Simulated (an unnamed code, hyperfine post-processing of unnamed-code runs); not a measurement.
# MnGa2Se4: working out a paramagnetic 71Ga shift

A spin-polarised calculation (DFT, PBEsol+U, plane-wave PAW, default files (PAW set soft_2), collinear spin, scalar-relativistic; the unnamed code) with all Mn moments parallel (S = 2.5 each) puts a spin density ρ↑ − ρ↓ of 1.049 e/Å³, counted along the moments, at one Ga nucleus (4 Mn through links of 106° (4)). Take g = 2, spin-only moments and Θ = 0 K (a pure Curie law); γ/2π of 71Ga is 13.0208 MHz/T.

**Task.** Find the contact field, the hyperfine constant and the contact shift at 320 K and 270 K, supposing that the crystal is a paramagnet with these local moments at both.

1. A spin density ρ_s carries a moment density μB ρ_s, and the contact field is B_c = (2μ₀/3) μB ρ_s. For 1 e/Å³ that is 7.769 T, so B_c = 8.15 T.

2. With H = A S·I summed over the ions, A = γB_c/(2πS) = 13.0208 × 8.15 / 2.5 = 42.4 MHz.

3. In a field B0 the paramagnet reaches only a fraction of saturation, M/M_sat = g μB (S + 1) B0 / [3 k_B (T − Θ)]. At 320 K this is 4.8979e-03 per tesla, or 3.45 % at 7.05 T.

4. The shift is that fraction of B_c over B0, so B0 drops out: δ = 8.15 × 4.8979e-03 × 10⁶ = 39900 ppm at 320 K.

5. At 270 K it scales by (320 − Θ)/(270 − Θ) = 1.185, to 47300 ppm.

6. The sign says that the spin at the nucleus is parallel to the Mn moments, as where half-filled orbitals delocalise onto the site. Over this level and the 2 others of the session's ladder with the same moment and an open gap (any hybrids aside), the field runs from 8.15 to 10.7 T. The flip reverses only 2 of the 4 nearest couplings; if all are alike and farther ones are small, Θ would be near -30 K, and at 320 K every shift would be 0.91 times the value at Θ = 0. Orbital and pseudocontact parts are not included.

Measured cost: 80 s on 4 threads of Arm Neoverse V2, shared host (unnamed code, SCF and fields at the nuclei, PBEsol+U, spin-polarised, MnGa2Se4, 14 atoms, k-mesh 3×5×5, cutoff 420 eV).

[Hosts, paths, dates, database ids (printed as entryN), source tags and the programs' standing remarks are cut or masked in the printed files.]
